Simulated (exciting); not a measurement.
Consider NaI, space group Fm-3m.

```xyz
2
Lattice="0.0000 3.2364 3.2364 3.2364 0.0000 3.2364 3.2364 3.2364 0.0000" Properties=species:S:1:pos:R:3 pbc="T T T"
I     3.2364    3.2364    3.2364
Na    0.0000    0.0000    0.0000
```

Absorber: atom 2, with 6 I at 3.24 Å (octahedral, site symmetry m-3m). Method: exciting, all-electron LAPW+lo, PBEsol, exchange and screened direct term (singlet BSE), 4×4×4 shifted k points, 25 conduction bands, |G+q| up to 3 bohr⁻¹, full RPA screening with nempty = 50, Lorentzian half width 0.45 eV.

Q: What does the Na K spectrum look like, and is there a bound core exciton?

Bound core exciton? Undecided on this mesh: the first bright state (over 5 % of the brightest) lies at -0.19 eV from the Kohn–Sham onset and at -0.62 eV from the lowest bare transition of its own mesh; weaker or dark states reach down to -1.86 eV. Maxima (height): 0.3 eV (1.00), 2.0 eV (0.53), 5.8 eV (0.28), 8.6 eV (0.22) and 15.9 eV (0.29).

Energy from the Kohn–Sham onset, core level to the lowest empty state found on the meshes used; Im ε in relative units:

```csv
E (eV),Im ε
-3.5,0.02
-3.0,0.03
-2.5,0.04
-2.0,0.05
-1.5,0.08
-1.0,0.13
-0.5,0.29
0.0,0.75
0.5,0.90
1.0,0.54
1.5,0.48
2.0,0.53
2.5,0.44
3.0,0.35
3.5,0.29
4.0,0.24
4.5,0.21
5.0,0.21
5.5,0.26
6.0,0.27
6.5,0.24
7.0,0.23
7.5,0.21
8.0,0.21
8.5,0.22
9.0,0.21
9.5,0.20
10.0,0.19
10.5,0.17
11.0,0.16
11.5,0.16
12.0,0.15
12.5,0.15
13.0,0.14
13.5,0.13
14.0,0.13
14.5,0.15
15.0,0.21
15.5,0.27
16.0,0.29
16.5,0.25
17.0,0.22
17.5,0.20
18.0,0.20
18.5,0.18
19.0,0.15
```

A mesh of 64 points doesn't converge binding energies, and fine structure above the first lines is partly noise of the mesh. The kernel cutoff is low for a compact core orbital, so the effect of exchange is a lower bound. The zero comes from the unshifted 4×4×4 ground-state mesh; it is exact only where the band minimum lies on that mesh. The structure is a published determination, not relaxed.

Wall times in the study that this comes from, which may hold more runs than are used here (exciting, PBEsol, LAPW, NaI, 2 atoms, k-mesh 4×4×4), all on 4 MPI ranks of Arm Neoverse V1, shared host:

| run | empty bands | runs | wall time |
| --- | --- | --- | --- |
| SCF | – | 2 | 16 s each |
| core-level BSE | 25 | 1 | 9.4 min |

Each time is that of one step. Some steps read the files of earlier runs, which need not all be listed here.

[Banner, clock and machine lines of the logs are left out without a mark of their own.]

[Logs are printed without paths, hosts, clocks, repeated set-up lines and the standing remarks that a program may print on its own settings, such as how far it seeks lower states.]

[Hosts, paths, dates, database ids (printed as entryN), source tags and the programs' standing remarks are cut or masked in the printed files.]
